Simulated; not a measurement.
# FeGe2: parallel and opposed starts, part 2 of 2

A self-consistent run ends on one state, which hangs on the start. Several orders of FeGe2 are therefore started and their energies compared.

Plane-wave spin-polarised DFT; first run at PBE; each input names its own settings.

So far, largest site moment (μB): step 2 (order 1, typed as ferro ++) 1.34; step 3 (start 2: antiferro +−) 0.933; step 4 (order 3, typed as antiferro q=(1/2,1/2,1/2) +−+−) 1.49.

In doubt: couplings from runs with rigid moments are approximate, which bears on exchange couplings and what follows from them.

## Step 6: Order 5, typed as antiferro q=(0,1/2,0) +−+−

Level of this step: PBE; plane-wave spin-polarised DFT, collinear, default PAW files, self-consistent single point.

A self-consistent run from these starting moments shows which magnetic state they lead to.

The cell is doubled to 12 atoms to hold this order.

This run holds the same structure in another cell (b 4.850 → 9.701 Å, c 9.701 → 4.850 Å).

input.yaml

```yaml
crystal:
  lattice:
    - [-2.9595565636, 2.9595565636, 2.45140301]
    - [5.9191131272, -5.9191131272, 4.90280602]
    - [2.9595565636, 2.9595565636, -2.45140301]
  atoms:
    - { symbol: Fe, position: [0.75, 0.375, 0.0], spin: 2.8 }
    - { symbol: Fe, position: [0.75, 0.875, 0.0], spin: -2.8 }
    - { symbol: Fe, position: [0.25, 0.125, 0.0], spin: 2.8 }
    - { symbol: Fe, position: [0.25, 0.625, 0.0], spin: -2.8 }
    - { symbol: Ge, position: [0.15489261, 0.327446305, 0.80978522] }
    - { symbol: Ge, position: [0.15489261, 0.827446305, 0.80978522] }
    - { symbol: Ge, position: [0.34510739, 0.077446305, 0.5] }
    - { symbol: Ge, position: [0.34510739, 0.577446305, 0.5] }
    - { symbol: Ge, position: [0.65489261, 0.422553695, 0.5] }
    - { symbol: Ge, position: [0.65489261, 0.922553695, 0.5] }
    - { symbol: Ge, position: [0.84510739, 0.172553695, 0.19021478] }
    - { symbol: Ge, position: [0.84510739, 0.672553695, 0.19021478] }
magnetization:
  spin_polarized: true
kpoints:
  mp_grid: { grid: [10, 5, 10] }
hamiltonian:
  xc: pbe
scf:
  occupations: { method: fermi_dirac, width: 0.1 }
  lower_state_search: "off"
checkpoint:
  write: ground.run
  compress: false
  write_wavefunctions: false
  write_every: 100000
```

Command:

```sh
$ dft run input.yaml --threads 4 --pin off --max-ram 8192MiB --backend cpu --events-out ev --progress --plain --runs-dir out
```

Numbers of over 12 decimals in the logs are rounded to 6 here.

The program printed:

```text
[...]
Crystal: 12 atoms, lattice volume = 171.774 Å³
Basis set: ecut = 420 eV, 3343 PW (Γ)
Bands: 113, of which v1, the nominal top of the filled ones, is band 88 counted from 1 (87 counted from 0)
Symmetry: 2 space group operations
[...]
k-points: 252 of 500
[...]
Starting moments: Σ|m| = 11.2 μB on 4 of 12 sites
[...]
Free energy (F): -52282.279258 eV
[...]
Internal energy: -52282.034492 eV  (E = F + TS)
E sigma→0 (E₀):  -52282.156875 eV
Entropy (-TS):   -0.244766 eV (-20.397 meV/atom)
Fermi energy:    15.100716 eV
[...]
[key lines of the parts left out:]
SCF converged after 16 iterations
Magnetization: 0.0000 μB (88.0000 up, 88.0000 down)
```

Run time: 2.4 min. Hardware: 4 threads of Arm Neoverse V1, shared host; peak memory 4.7 GiB; 9.4 min of CPU time.

The run ends antiferromagnetic, with moments up to 1.25 μB, 27.1 meV an atom above the first run in free energy.

## Step 7: Run 6 (antiferro q=(0,0,1/2) +−+−)

The cell is doubled to 12 atoms to hold this order.

input.yaml

```yaml
crystal:
  lattice:
    - [-2.9595565636, 2.9595565636, 2.45140301]
    - [2.9595565636, -2.9595565636, 2.45140301]
    - [5.9191131272, 5.9191131272, -4.90280602]
  atoms:
    - { symbol: Fe, position: [0.75, 0.75, 0.0], spin: 2.8 }
    - { symbol: Fe, position: [0.75, 0.75, 0.5], spin: -2.8 }
    - { symbol: Fe, position: [0.25, 0.25, 0.0], spin: 2.8 }
    - { symbol: Fe, position: [0.25, 0.25, 0.5], spin: -2.8 }
    - { symbol: Ge, position: [0.15489261, 0.65489261, 0.40489261] }
    - { symbol: Ge, position: [0.15489261, 0.65489261, 0.90489261] }
    - { symbol: Ge, position: [0.34510739, 0.15489261, 0.25] }
    - { symbol: Ge, position: [0.34510739, 0.15489261, 0.75] }
    - { symbol: Ge, position: [0.65489261, 0.84510739, 0.25] }
    - { symbol: Ge, position: [0.65489261, 0.84510739, 0.75] }
    - { symbol: Ge, position: [0.84510739, 0.34510739, 0.09510739] }
    - { symbol: Ge, position: [0.84510739, 0.34510739, 0.59510739] }
magnetization:
  spin_polarized: true
kpoints:
  mp_grid: { grid: [10, 10, 5] }
hamiltonian:
  xc: pbe
scf:
  occupations: { method: fermi_dirac, width: 0.1 }
  lower_state_search: "off"
checkpoint:
  write: ground.run
  compress: false
  write_wavefunctions: false
  write_every: 100000
```

The program printed:

```text
[...]
Crystal: 12 atoms, lattice volume = 171.774 Å³
Basis set: ecut = 420 eV, 3339 PW (Γ)
Bands: 113, of which v1, the nominal top of the filled ones, is band 88 counted from 1 (87 counted from 0)
Symmetry: 8 space group operations
[...]
k-points: 93 of 500
[...]
Starting moments: Σ|m| = 11.2 μB on 4 of 12 sites
[...]
Free energy (F): -52282.677733 eV
[...]
Internal energy: -52282.529016 eV  (E = F + TS)
E sigma→0 (E₀):  -52282.603374 eV
Entropy (-TS):   -0.148717 eV (-12.393 meV/atom)
Fermi energy:    15.148340 eV
[...]
[key lines of the parts left out:]
SCF converged after 15 iterations
Magnetization: 0.0000 μB (88.0000 up, 88.0000 down)
```

It took 41 s on 4 threads; peak memory 2.2 GiB; 2.7 min of CPU time.

The run ends antiferromagnetic, with moments up to 1.42 μB, 6.09 meV an atom below the first run in free energy.

## Step 8: The states side by side

Lowest of the starts tried; no proof of the ground state; «order kept» is no where a typed moment turned over or fell under 0.15 μB. Ranking, by row:

```
                   typed order        final state  order kept  energy over the lowest (meV an atom)  energy (meV a magnetic atom)  largest moment (μB)  net moment (μB a cell)  atoms
antiferro q=(1/2,1/2,1/2) +-+-  antiferromagnetic         yes                                     0                             0                1.492                       0     12
    antiferro q=(0,0,1/2) +-+-  antiferromagnetic         yes                                 0.042                         0.127                1.422                       0     12
                      ferro ++      ferromagnetic         yes                                 6.128                         18.38                1.341                   2.426      6
    antiferro q=(0,1/2,0) +-+-  antiferromagnetic         yes                                 33.25                         99.75                1.245                       0     12
                  antiferro +-  antiferromagnetic         yes                                 52.94                         158.8                0.933                       0      6
    antiferro q=(0,0,1/2) +--+       non-magnetic          no                                  55.5                         166.5                    0                       0     12
```

## Step 9: Against a Heisenberg model

Couplings from a run on the lowest state (rigid moments), the nearest shells, then any above a tenth of the largest J:

```csv
pair,distance (Å),mean J (meV),range within the shell (meV)
Fe–Fe,2.45,44.5,0
Fe–Fe,4.19,-6.17,0
Fe–Fe,4.85,2.58,0
Fe–Fe,4.90,1.14,0
Fe–Fe,5.92,0.228,0
Fe–Fe,6.41,0.387,0
Fe–Fe,6.45,-0.284,0
Fe–Fe,7.35,1.23,0
```

With E = −Σ J e·e over ordered pairs, summed pair by pair out to 9.67 Å, the orders cost (meV a magnetic atom):

```
                   typed order  self-consistent  from the couplings
antiferro q=(1/2,1/2,1/2) +-+-              0.0                 0.0
    antiferro q=(0,0,1/2) +-+-              0.1                 3.7
                      ferro ++             18.4                19.2
    antiferro q=(0,1/2,0) +-+-             99.7               106.8
                  antiferro +-            158.8               152.8
```

## Step 10: Summary of results

| Property | Result |
| --- | --- |
| lowest state found | antiferromagnetic (typed antiferro q=(1/2,1/2,1/2) +−+−) |
| largest site moment in that state | 1.49 μB |
| net moment a cell in that state | 0 μB |
| next state | antiferromagnetic, 0.127 meV a magnetic atom higher |

In words: Of the runs that finished, the antiferromagnetic state from the start «antiferro q=(1/2,1/2,1/2) +−+−» lies lowest, with moments up to 1.49 μB, 0.13 meV a magnetic atom below the next, another antiferromagnetic state. The two lowest states lie so close that the mesh, the functional or spin–orbit coupling could swap them. 1 of 6 starts lost or turned typed moments, so their energies belong to the state reached, not the one typed. A coupling run on the lowest state with moments reads a negative rotation (-7.7 meV a cell at q = (0.00, 0.00, 0.33) of its cell, a point of a coarse mesh), so another order, collinear or not, may lie lower; for orders in the ranking the self-consistent energies outweigh this reading. The couplings rank the orders as the self-consistent runs do; the largest miss is 7.10 meV, on an order at 99.7 meV. These are free energies at a smearing of 0.1 eV; extrapolated to zero width the step to the next state is 0.918 meV a magnetic atom.

What this leaves open: Only free energies at a smearing of 0.1 eV are compared; with states at the Fermi level the differences shift at zero width. Only 6 distinct end states were reached, which is no proof of the ground state: further patterns and wavevectors are not in the ranking. Computed site moments are spin alone, inside a sphere; measured ones hold the orbital part as well. The cell is a computed entry of a database, at its computed volume; whether it is the phase that this substance takes at low temperature was not checked, so the results belong to this structure alone. The program's own search for lower states was off in the run that this rests on.

Comparison with the measured values:

| quantity | measured | PBE |
| --- | --- | --- |
| moment (Fe) (μB) | 1.2 | 1.49 (+24.3 %) |

Measured values from arxiv:2108.06882 (2021).

How well it matches: The moment is off by +24.3 %. No cell relaxation is part of this session.

[Logs and program files are shortened in this print: banners, set-up blocks, solver, clock and traceback lines can be left out without a mark of their own.]

[Logs are printed without paths, hosts, clocks, repeated set-up lines and the standing remarks that a program may print on its own settings, such as how far it seeks lower states.]

[Hosts, paths, dates, database ids (printed as entryN), source tags and the programs' standing remarks are cut or masked in the printed files.]

[Where a cell is said to come from a database of computed structures, the database is the Materials Project.]
